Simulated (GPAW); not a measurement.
## Optical spectrum of LiMgBN2, level by level

Settings are changed, step by step, from a base run on LiMgBN2.

Method: DFT, LDA, plane-wave PAW (GPAW data sets), scalar-relativistic, RPA, optical limit, in GPAW 26.7.0.

## (1) Starting point

The structure is tetragonal, space group I-4m2 (No. 119). The conventional cell has a = 3.819 Å, b = 3.819 Å, c = 8.887 Å, α = 90.00°, β = 90.00°, γ = 90.00°. Nearest to Mg lie 4 N at 2.10 Å. Nearest to N lie 1 B at 1.34 Å and 2 Li at 2.10 Å and 2 Mg at 2.10 Å. Nearest to B lie 2 N at 1.34 Å. Li has 4 N at 2.10 Å nearest. Farther neighbours and most contacts between anions are not listed.

Structure file:

```
Mg N B Li
1.0
    -1.90966    1.90966    4.44352
     1.90966   -1.90966    4.44352
     1.90966    1.90966   -4.44352
Mg N B Li
1 2 1 1
Cartesian
  0.0000 1.9097 2.2218
  0.0000 0.0000 3.0992
  0.0000 0.0000 5.7878
  0.0000 0.0000 4.4435
  1.9097 0.0000 2.2218
```

## (2) Ground state

First the ground state: is it a metal or has it a gap?

This step: DFT, LDA, plane-wave PAW (GPAW data sets), scalar-relativistic, ground state (GPAW 26.7.0).

Input file gs.py:

```python
from ase import Atoms
from ase.dft.bandgap import bandgap
from gpaw import GPAW, PW, FermiDirac

atoms = Atoms(['Mg', 'N', 'N', 'B', 'Li'],
              cell=[[-1.909656000000, 1.909656000000, 4.443522000000],
                    [1.909656000000, -1.909656000000, 4.443522000000],
                    [1.909656000000, 1.909656000000, -4.443522000000]],
              scaled_positions=[[0.750000000000, 0.250000000000, 0.500000000000],
                                [0.348736500000, 0.348736500000, 0.000000000000],
                                [0.651263500000, 0.651263500000, 0.000000000000],
                                [0.500000000000, 0.500000000000, 0.000000000000],
                                [0.250000000000, 0.750000000000, 0.500000000000]],
              pbc=[True, True, True])
atoms.calc = GPAW(mode=PW(500), xc='LDA', kpts={'size': (8, 8, 8), 'gamma': True},
                  occupations=FermiDirac(0.05), maxiter=150, txt='gs.txt')
print('energy (eV)', atoms.get_potential_energy())
print('Fermi level (eV)', atoms.calc.get_fermi_level())
print('valence electrons', atoms.calc.get_number_of_electrons())
print('gap (eV)', bandgap(atoms.calc, output=None)[0])
print('direct gap (eV)', bandgap(atoms.calc, direct=True, output=None)[0])
atoms.calc.write('gs.gpw')
```

The run is started by

```bash
$ OMP_NUM_THREADS=1 python gs.py
```

Numbers of over 12 decimals in the logs are rounded to 6 here.

What it wrote:

```text
__  _  _
 | _ |_)|_||  |
 |__||  | ||/\| - 26.7.0

Versions:
  Python: 3.12.14
  ASE:    3.29.0
  Numpy:  2.5.5
  Scipy:  1.18.1
  Libxc:  7.0.0

Input parameters:
  mode=PW(ecut=500.0),
  kpts=MonkhorstPack(size=(8, 8, 8), gamma=True),
  maxiter=150,
  occupations=Occupations(name='fermi-dirac', width=0.05, fixmagmom=False),
  xc=XC(name='LDA')

Diagonalizing LCAO Hamiltonian
Converting LCAO to pw mode

       N

[...]
|         17 |        12.033 |     0.000 |
|         18 |        13.542 |     0.000 |

Gap: 2.336 eV
Transition (v -> c):
  (s=0, k=58, n=11, [0.50, 0.50, 0.50]) -> (s=0, k=0, n=12, [0.00, 0.00, 0.00])
Direct/indirect transitions are different
Direct gap: 3.235 eV
Transition at: (s=0, k=58, n=11, [0.50, 0.50, 0.50])

--- standard output ---
energy (eV) -33.284859
Fermi level (eV) 2.519904
valence electrons 24.0
gap (eV) 2.335703
direct gap (eV) 3.235096
[key lines of the parts left out:]
Converged in 9 steps
Free energy:     -33.284859
dipole moment: (-13.327788, -11.522903, 28.912181)  # |e|*Ang
```

The job ended after 38 s (1 thread of Arm Neoverse V2, shared host; peak memory 0.2 GiB).

Numbers from this step:

* energy: -33.28 eV
* Fermi energy: 2.520 eV
* gap on the k-mesh: 2.336 eV
* direct gap on the mesh: 3.235 eV
* electrons: 24

There is a gap, 2.34 eV on this mesh (points off the mesh can give less), so no carriers' term is needed.

## (3) Bands for the response

At the fixed density, many empty bands are solved on the mesh of the response, since the spectrum sums over them.

This step: DFT, LDA, plane-wave PAW (GPAW data sets), scalar-relativistic, bands at fixed density (GPAW 26.7.0).

Input file nscf.py:

```python
from ase.dft.bandgap import bandgap
from gpaw import GPAW, FermiDirac

calc = GPAW('gs.gpw').fixed_density(kpts={'size': (10, 10, 10), 'gamma': True}, nbands=42, convergence={'bands': 36},
                                    occupations=FermiDirac(0.001), txt='nscf.txt')
print('gap (eV)', bandgap(calc, output=None)[0])
print('direct gap (eV)', bandgap(calc, direct=True, output=None)[0])
print('top band over the Fermi level (eV)', min(calc.get_eigenvalues(kpt=k)[35] for k in range(len(calc.get_ibz_k_points()))) - calc.get_fermi_level())
calc.write('full.gpw', mode='all')
```

The run is started by

```bash
$ OMP_NUM_THREADS=1 python nscf.py
```

What it wrote:

```text
Diagonalizing LCAO Hamiltonian
Converting LCAO to pw mode
convergence criteria:
- Maximum integral of absolute [eigenst]ate change: 4e-08 eV^2 / valence electron
maximum number of iterations: 150

SCF iterations
|iter     |      energy | eigst |  dens |
|iter:   1||             | +3.10 |       |
|iter:   2||             | +1.83 |       |
|iter:   3||             | +0.91 |       |
[...]
|iter:  12||             | -6.24 |       |
|iter:  13||             | -6.92 |       |
|iter:  14||             | -7.52c|       |
SCF steps: 14
  __  _  _
 | _ |_)|_||  |
 |__||  | ||/\| - 26.7.0

Versions:
  Python: 3.12.14
  ASE:    3.29.0
  Numpy:  2.5.5
  Scipy:  1.18.1
  Libxc:  7.0.0

Input parameters:
  mode=PW(ecut=500.0),
  convergence={'bands': 36},
  gpts=array([27, 27, 27]),
  kpts=MonkhorstPack(size=(10, 10, 10), gamma=True),
  maxiter=150,
  nbands=42,
  occupations=Occupations(name='fermi-dirac', width=0.001, fixmagmom=False),
  parallel={},
  xc=XC(name='LDA')

--- standard output ---
gap (eV) 2.335703
direct gap (eV) 3.235096
top band over the Fermi level (eV) 23.640177
```

The job ended after 3.3 min (1 thread; peak memory 0.34 GiB).

## (4) Dielectric function, RPA

Transitions between filled and empty bands, summed over the zone, give the optical response, so mesh, band count and broadening shape it.

The induced potential is part of this response.

This step: DFT, LDA, plane-wave PAW (GPAW data sets), scalar-relativistic, RPA, optical limit (GPAW 26.7.0).

Input file df.py:

```python
from gpaw.response.df import DielectricFunction

df = DielectricFunction('full.gpw', frequencies={'type': 'nonlinear', 'domega0': 0.03, 'omega2': 8},
                        ecut=80,
                        eta=0.1,
                        nbands=36,
                        txt='df.txt')
for direction in ['x', 'z']:
    df.get_dielectric_function(xc='RPA', direction=direction, filename=f'df_{direction}.csv')
```

The run is started by

```bash
$ OMP_NUM_THREADS=1 python df.py
```

What it wrote:

```text
Using integrator: PointIntegrator
NonLinearFrequencyDescriptor(from 0.000 to 100.485 eV, 541 points)
Nonperiodic BCs:  [False False False]
Using integrator: PointIntegrator
NonLinearFrequencyDescriptor(from 0.000 to 100.485 eV, 541 points)
Nonperiodic BCs:  [False False False]

Calculating chi0 body with:
    Ground state adapter containing:
    Number of spins: 1
    Number of kpoints: 1000
    Number of irreducible kpoints: 102
    Number of completely occupied states: 12
    Number of partially occupied states: 12

    Linear response parametrization:
[...]
Calculating chi0 optical extensions with:
    Ground state adapter containing:
    Number of spins: 1
    Number of kpoints: 1000
    Number of irreducible kpoints: 102
    Number of completely occupied states: 12
    Number of partially occupied states: 12

    Linear response parametrization:
    Number of frequency points: 541
    Planewave cutoff: 80.0
    Number of bands: 36
    Number of planewaves: 103
    Broadening (eta): 0.1
Integrating chi0 head and wings.

Symmetries of q_c:
    Direct symmetries (Uq -> q): 8
    Indirect symmetries (TUq -> q): 8
In total 16 allowed symmetries.

102 groups of equivalent kpoints. 89.8% reduction.

Integral kind: spectral function wings
```

Run time: 30 s. Hardware: 1 thread; peak memory 0.52 GiB.

Read-outs, printed or worked out from the files:

```
electronic dielectric constant ε∞, mean over x, y and z (by symmetry where fewer were run) : 3.008
```

The Im ε has structure finer than the step of the table below, so its rows give means over 0.5 eV, whole bins alone (the curve runs from 0 to 15.0 eV). Peaks (eV: height): E ∥ x 7.21: 2.89, 8.15: 3.02, 12.83: 2.93; E ∥ z 7.85: 9.97, 8.64: 9.20.

Sum at mesh points, not converged in k; values under the direct gap are tails of Lorentzian lines. Table of Im ε by photon energy; means over each step:

| photon energy (eV) | E ∥ x | E ∥ z |
| --- | --- | --- |
| 0.5 | 0.00262 | 0.00455 |
| 1.0 | 0.00547 | 0.00945 |
| 1.5 | 0.00884 | 0.0151 |
| 2.0 | 0.0133 | 0.0223 |
| 2.5 | 0.0205 | 0.0325 |
| 3.0 | 0.0427 | 0.0523 |
| 3.5 | 0.212 | 0.151 |
| 4.0 | 0.267 | 0.392 |
| 4.5 | 0.329 | 0.624 |
| 5.0 | 0.671 | 1.01 |
| 5.5 | 0.960 | 1.56 |
| 6.0 | 1.49 | 2.26 |
| 6.5 | 2.34 | 4.10 |
| 7.0 | 2.57 | 4.97 |
| 7.5 | 2.52 | 7.40 |
| 8.0 | 2.63 | 9.03 |
| 8.5 | 2.89 | 8.24 |
| 9.0 | 2.52 | 5.61 |
| 9.5 | 1.84 | 2.97 |
| 10.0 | 1.57 | 1.95 |
| 10.5 | 1.70 | 1.83 |
| 11.0 | 2.04 | 1.59 |
| 11.5 | 2.05 | 1.19 |
| 12.0 | 2.40 | 1.08 |
| 12.5 | 2.62 | 0.988 |
| 13.0 | 2.70 | 0.768 |
| 13.5 | 1.94 | 0.683 |
| 14.0 | 1.34 | 0.594 |
| 14.5 | 1.04 | 0.606 |

## (5) Local-field cutoff, 20 eV

The size of the dielectric matrix is changed.

Input file df.py:

```python
from gpaw.response.df import DielectricFunction

df = DielectricFunction('full.gpw', frequencies={'type': 'nonlinear', 'domega0': 0.03, 'omega2': 8},
                        ecut=20,
                        eta=0.1,
                        nbands=36,
                        txt='df.txt')
for direction in ['z']:
    df.get_dielectric_function(xc='RPA', direction=direction, filename=f'df_{direction}.csv')
```

The run is started by

```bash
$ OMP_NUM_THREADS=1 python df.py
```

What it wrote:

```text
Using integrator: PointIntegrator
NonLinearFrequencyDescriptor(from 0.000 to 100.485 eV, 541 points)
Nonperiodic BCs:  [False False False]
Using integrator: PointIntegrator
NonLinearFrequencyDescriptor(from 0.000 to 100.485 eV, 541 points)
Nonperiodic BCs:  [False False False]

Calculating chi0 body with:
    Ground state adapter containing:
    Number of spins: 1
    Number of kpoints: 1000
    Number of irreducible kpoints: 102
    Number of completely occupied states: 12
    Number of partially occupied states: 12

    Linear response parametrization:
[...]
Calculating chi0 optical extensions with:
    Ground state adapter containing:
    Number of spins: 1
    Number of kpoints: 1000
    Number of irreducible kpoints: 102
    Number of completely occupied states: 12
    Number of partially occupied states: 12

    Linear response parametrization:
    Number of frequency points: 541
    Planewave cutoff: 20.0
    Number of bands: 36
    Number of planewaves: 11
    Broadening (eta): 0.1
Integrating chi0 head and wings.

Symmetries of q_c:
    Direct symmetries (Uq -> q): 8
    Indirect symmetries (TUq -> q): 8
In total 16 allowed symmetries.

102 groups of equivalent kpoints. 89.8% reduction.

Integral kind: spectral function wings
```

Elapsed: 27 s, on 1 thread; peak memory 0.28 GiB.

This step gave:

- electronic dielectric constant ε∞ along z: 3.815

The local-field cutoff is low, so local fields may not be converged.

The Im ε has structure finer than the step of the table below, so its rows give means over 0.5 eV, whole bins alone (the curve runs from 0 to 15.0 eV). Peaks (eV: height): base run 7.85: 9.97, 8.64: 9.20; local-field cutoff, 20 eV 7.67: 12.0.

The runs together. The Im ε by photon energy; means over each step:

| photon energy (eV) | base run | local-field cutoff, 20 eV |
| --- | --- | --- |
| 0.5 | 0.00455 | 0.00512 |
| 1.0 | 0.00945 | 0.0106 |
| 1.5 | 0.0151 | 0.0170 |
| 2.0 | 0.0223 | 0.0250 |
| 2.5 | 0.0325 | 0.0364 |
| 3.0 | 0.0523 | 0.0580 |
| 3.5 | 0.151 | 0.160 |
| 4.0 | 0.392 | 0.409 |
| 4.5 | 0.624 | 0.656 |
| 5.0 | 1.01 | 1.06 |
| 5.5 | 1.56 | 1.69 |
| 6.0 | 2.26 | 2.72 |
| 6.5 | 4.10 | 5.59 |
| 7.0 | 4.97 | 7.22 |
| 7.5 | 7.40 | 10.4 |
| 8.0 | 9.03 | 9.16 |
| 8.5 | 8.24 | 7.32 |
| 9.0 | 5.61 | 3.77 |
| 9.5 | 2.97 | 2.25 |
| 10.0 | 1.95 | 1.58 |
| 10.5 | 1.83 | 1.67 |
| 11.0 | 1.59 | 1.46 |
| 11.5 | 1.19 | 1.08 |
| 12.0 | 1.08 | 0.986 |
| 12.5 | 0.988 | 0.934 |
| 13.0 | 0.768 | 0.748 |
| 13.5 | 0.683 | 0.698 |
| 14.0 | 0.594 | 0.616 |
| 14.5 | 0.606 | 0.612 |

ε∞ along z goes from 3.62 to 3.81, at about the same cost with the bands' step included (this step alone took 27 s, against 30 s). The two runs hold different numbers of directions, so their times don't compare closely.

## (6) ALDA kernel

The adiabatic LDA kernel adds short-range exchange and correlation to the response; in crystals it binds no excitons.

This step: DFT, LDA, plane-wave PAW (GPAW data sets), scalar-relativistic, linear-response TDDFT with the ALDA kernel, optical limit (GPAW 26.7.0).

Input file df.py:

```python
from gpaw.response.df import DielectricFunction

df = DielectricFunction('full.gpw', frequencies={'type': 'nonlinear', 'domega0': 0.03, 'omega2': 8},
                        ecut=80,
                        eta=0.1,
                        nbands=36,
                        txt='df.txt')
for direction in ['x']:
    df.get_dielectric_function(xc='ALDA', direction=direction, filename=f'df_{direction}.csv')
```

The run is started by

```bash
$ OMP_NUM_THREADS=1 python df.py
```

What it wrote:

```text
Using integrator: PointIntegrator
NonLinearFrequencyDescriptor(from 0.000 to 100.485 eV, 541 points)
Nonperiodic BCs:  [False False False]
Using integrator: PointIntegrator
NonLinearFrequencyDescriptor(from 0.000 to 100.485 eV, 541 points)
Nonperiodic BCs:  [False False False]

Calculating chi0 body with:
    Ground state adapter containing:
    Number of spins: 1
    Number of kpoints: 1000
    Number of irreducible kpoints: 102
    Number of completely occupied states: 12
    Number of partially occupied states: 12

    Linear response parametrization:
[...]
Calculating chi0 optical extensions with:
    Ground state adapter containing:
    Number of spins: 1
    Number of kpoints: 1000
    Number of irreducible kpoints: 102
    Number of completely occupied states: 12
    Number of partially occupied states: 12

    Linear response parametrization:
    Number of frequency points: 541
    Planewave cutoff: 80.0
    Number of bands: 36
    Number of planewaves: 103
    Broadening (eta): 0.1
Integrating chi0 head and wings.

Symmetries of q_c:
    Direct symmetries (Uq -> q): 8
    Indirect symmetries (TUq -> q): 8
In total 16 allowed symmetries.

102 groups of equivalent kpoints. 89.8% reduction.

Integral kind: spectral function wings
```

Run time: 32 s. Hardware: 1 thread; peak memory 0.91 GiB.

This step gave:

| Property | Result |
| --- | --- |
| electronic dielectric constant ε∞ along x | 2.887 |

The Im ε has structure finer than the step of the table below, so its rows give means over 0.5 eV, whole bins alone (the curve runs from 0 to 15.0 eV). Peaks (eV: height): base run 7.21: 2.89, 8.15: 3.02, 12.83: 2.93; ALDA kernel 7.21: 3.45, 8.09: 3.34, 12.75: 2.98.

The runs together. Im ε against photon energy; means over each step:

| photon energy (eV) | base run | ALDA kernel |
| --- | --- | --- |
| 0.5 | 0.00262 | 0.00313 |
| 1.0 | 0.00547 | 0.00653 |
| 1.5 | 0.00884 | 0.0106 |
| 2.0 | 0.0133 | 0.0160 |
| 2.5 | 0.0205 | 0.0246 |
| 3.0 | 0.0427 | 0.0506 |
| 3.5 | 0.212 | 0.246 |
| 4.0 | 0.267 | 0.316 |
| 4.5 | 0.329 | 0.411 |
| 5.0 | 0.671 | 0.875 |
| 5.5 | 0.960 | 1.29 |
| 6.0 | 1.49 | 2.10 |
| 6.5 | 2.34 | 3.10 |
| 7.0 | 2.57 | 3.20 |
| 7.5 | 2.52 | 2.83 |
| 8.0 | 2.63 | 2.96 |
| 8.5 | 2.89 | 2.99 |
| 9.0 | 2.52 | 2.46 |
| 9.5 | 1.84 | 1.86 |
| 10.0 | 1.57 | 1.68 |
| 10.5 | 1.70 | 1.94 |
| 11.0 | 2.04 | 2.31 |
| 11.5 | 2.05 | 2.32 |
| 12.0 | 2.40 | 2.59 |
| 12.5 | 2.62 | 2.70 |
| 13.0 | 2.70 | 2.57 |
| 13.5 | 1.94 | 1.73 |
| 14.0 | 1.34 | 1.22 |
| 14.5 | 1.04 | 1.00 |

ε∞ along x goes from 2.70 to 2.89, at about the same cost with the bands' step included (this step alone took 32 s, against 30 s). The two runs hold different numbers of directions, so their times don't compare closely.

## (7) A changed input

In this try the input is made faulty on purpose, to show what that does.

This step: DFT, LDA, plane-wave PAW (GPAW data sets), scalar-relativistic, RPA, optical limit (GPAW 26.7.0).

Input file df.py:

```python
from gpaw.response.df import DielectricFunction

df = DielectricFunction('full.gpw', frequencies={'type': 'nonlinear', 'domega0': 0.03, 'omega2': 8},
                        ecut=80,
                        eta=0.005,
                        nbands=36,
                        txt='df.txt')
for direction in ['x']:
    df.get_dielectric_function(xc='RPA', direction=direction, filename=f'df_{direction}.csv')
```

The run is started by

```bash
$ OMP_NUM_THREADS=1 python df.py
```

What it wrote:

```text
Using integrator: PointIntegrator
NonLinearFrequencyDescriptor(from 0.000 to 100.485 eV, 541 points)
Nonperiodic BCs:  [False False False]
Using integrator: PointIntegrator
NonLinearFrequencyDescriptor(from 0.000 to 100.485 eV, 541 points)
Nonperiodic BCs:  [False False False]

Calculating chi0 body with:
    Ground state adapter containing:
    Number of spins: 1
    Number of kpoints: 1000
    Number of irreducible kpoints: 102
    Number of completely occupied states: 12
    Number of partially occupied states: 12

    Linear response parametrization:
    q_c: [0.0, 0.0, 0.0]
    Number of frequency points: 541
    Planewave cutoff: 80.0
    Number of bands: 36
    Number of planewaves: 103
    Broadening (eta): 0.005

Integrating chi0 body.

Symmetries of q_c:
    Direct symmetries (Uq -> q): 8
    Indirect symmetries (TUq -> q): 8
In total 16 allowed symmetries.

102 groups of equivalent kpoints. 89.8% reduction.

Integral kind: spectral function

Calculating chi0 optical extensions with:
    Ground state adapter containing:
    Number of spins: 1
    Number of kpoints: 1000
    Number of irreducible kpoints: 102
    Number of completely occupied states: 12
    Number of partially occupied states: 12

    Linear response parametrization:
    Number of frequency points: 541
    Planewave cutoff: 80.0
    Number of bands: 36
    Number of planewaves: 103
    Broadening (eta): 0.005
Integrating chi0 head and wings.

Symmetries of q_c:
    Direct symmetries (Uq -> q): 8
    Indirect symmetries (TUq -> q): 8
In total 16 allowed symmetries.

102 groups of equivalent kpoints. 89.8% reduction.

Integral kind: spectral function wings
```

Elapsed: 29 s, on 1 thread; peak memory 0.52 GiB.

The run finished. A setting was moved off its sound value on purpose, so it serves as a test and not as the result.

The fault put into the input: a broadening far under the mesh's level spacing.

The base run's input doesn't have this fault.

ε∞ along x stays at 2.70, at about the same cost with the bands' step included (this step alone took 29 s, against 30 s). The lines are 0.005 eV wide here and 0.1 eV there, which moves peaks by itself.

The Im ε has structure finer than the step of the table below, so its rows give means over 0.5 eV, whole bins alone (the curve runs from 0 to 15.0 eV). Peaks (eV: height): sound run 7.21: 2.89, 8.15: 3.02, 12.83: 2.93; this run 6.39: 3.26, 6.66: 4.09, 7.21: 3.65, 7.55: 3.24, 8.09: 4.20, 8.89: 3.92, 12.83: 3.44.

The runs together. Table of Im ε by photon energy; means over each step:

| photon energy (eV) | sound run | this run |
| --- | --- | --- |
| 0.5 | 0.00262 | 1.3e-4 |
| 1.0 | 0.00547 | 2.7e-4 |
| 1.5 | 0.00884 | 4.4e-4 |
| 2.0 | 0.0133 | 6.7e-4 |
| 2.5 | 0.0205 | 0.00103 |
| 3.0 | 0.0427 | 0.00322 |
| 3.5 | 0.212 | 0.210 |
| 4.0 | 0.267 | 0.241 |
| 4.5 | 0.329 | 0.234 |
| 5.0 | 0.671 | 0.693 |
| 5.5 | 0.960 | 0.941 |
| 6.0 | 1.49 | 1.44 |
| 6.5 | 2.34 | 2.54 |
| 7.0 | 2.57 | 2.63 |
| 7.5 | 2.52 | 2.50 |
| 8.0 | 2.63 | 2.72 |
| 8.5 | 2.89 | 2.99 |
| 9.0 | 2.52 | 2.62 |
| 9.5 | 1.84 | 1.77 |
| 10.0 | 1.57 | 1.53 |
| 10.5 | 1.70 | 1.63 |
| 11.0 | 2.04 | 2.10 |
| 11.5 | 2.05 | 2.02 |
| 12.0 | 2.40 | 2.51 |
| 12.5 | 2.62 | 2.65 |
| 13.0 | 2.70 | 2.92 |
| 13.5 | 1.94 | 1.93 |
| 14.0 | 1.34 | 1.28 |
| 14.5 | 1.04 | 1.02 |

[end of part 1 of 2]

[Machine, clock and banner lines and Python warnings are left out of the logs.]

[Logs are printed without paths, hosts, clocks, repeated set-up lines and the standing remarks that a program may print on its own settings, such as how far it seeks lower states.]

[Hosts, paths, dates, database ids (printed as entryN), source tags and the programs' standing remarks are cut or masked in the printed files.]
